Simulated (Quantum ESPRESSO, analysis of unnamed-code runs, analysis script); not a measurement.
# Calculated records

**H_i in TiO2 (I4_1/amd): levels and formation energies (Quantum ESPRESSO)**

The cell holds 97 atoms: 32 Ti, 64 O and 1 H. Its edges and angles: a = 10.671 Å, b = 10.671 Å, c = 9.553 Å, α = 90.0°, β = 90.0°, γ = 90.0°. It derives from TiO2 (space group I4_1/amd). Nearest the centre at fractional (0.440, 0.310, 0.435): O12 at 1.05 Å, Ti50 at 1.24 Å, O70 at 1.60 Å, H97 at 1.67 Å, Ti8 at 2.10 Å, O66 at 2.30 Å, O19 at 2.35 Å, O62 at 2.78 Å.

```yaml
method: Quantum ESPRESSO plane-wave DFT, PBEsol, GBRV 1.5 PBEsol potentials; relaxation of all atoms of a defect supercell (and 2 further levels or steps)
program: Quantum ESPRESSO 7.5 and analysis script
settings_of_one_run: k points zone centre, cutoff 544.228 eV, 389 bands, valence H: 1.0, O: 6.0, Ti: 12.0 e, potential kinds H: us, O: us, Ti: us, pp set GBRV 1.5 PBEsol, ecut scale 0.9, cell from relaxed with Quantum ESPRESSO at this level in an earlier run
cost: 3 runs, 36 min in all on 8 MPI ranks of Arm Neoverse V2, shared host (the runs of this entry)
notes: The program’s warnings: negative rho and the system is metallic, specify occupations. Of the steps between neighbouring charges, (+1/0) (2.11 eV) and (0/−1) (2.21 eV) lie outside the gap. Where such a step puts a carrier into a host band, it costs more at these k-points than at the band edge (no band-filling term is applied), and its value means little; where the carrier stays bound, the too small gap or a large relaxation puts the step outside. Keep in mind: sampling at the zone centre alone can move energies of charged and open-shell states by tenths of an eV or more in cells of this size; PBEsol makes the gap too small and tends to spread out bound carriers.
gap_of_the_host: 2.11 eV
formation_energy_at_charge_plus_1_fermi_level_at_the_valence_top_the_exchanged_atoms_from_their_elements: -2.35 eV
```

With Quantum ESPRESSO, H_i has no stable level inside the gap between charges −1 and +1, with (+1/0) at 2.11 (just past the conduction bottom) eV from the valence top, in a gap of 2.11 eV (charges −1 to +1 were run). The largest correction, 0.039 eV at charge +1, is 0.040 eV from the point charge and -0.002 eV from the shift.

[Logs are printed without paths, hosts, clocks, repeated set-up lines and the standing remarks that a program may print on its own settings, such as how far it seeks lower states.]

[Hosts, paths, dates, database ids (printed as entryN), source tags and the programs' standing remarks are cut or masked in the printed files.]
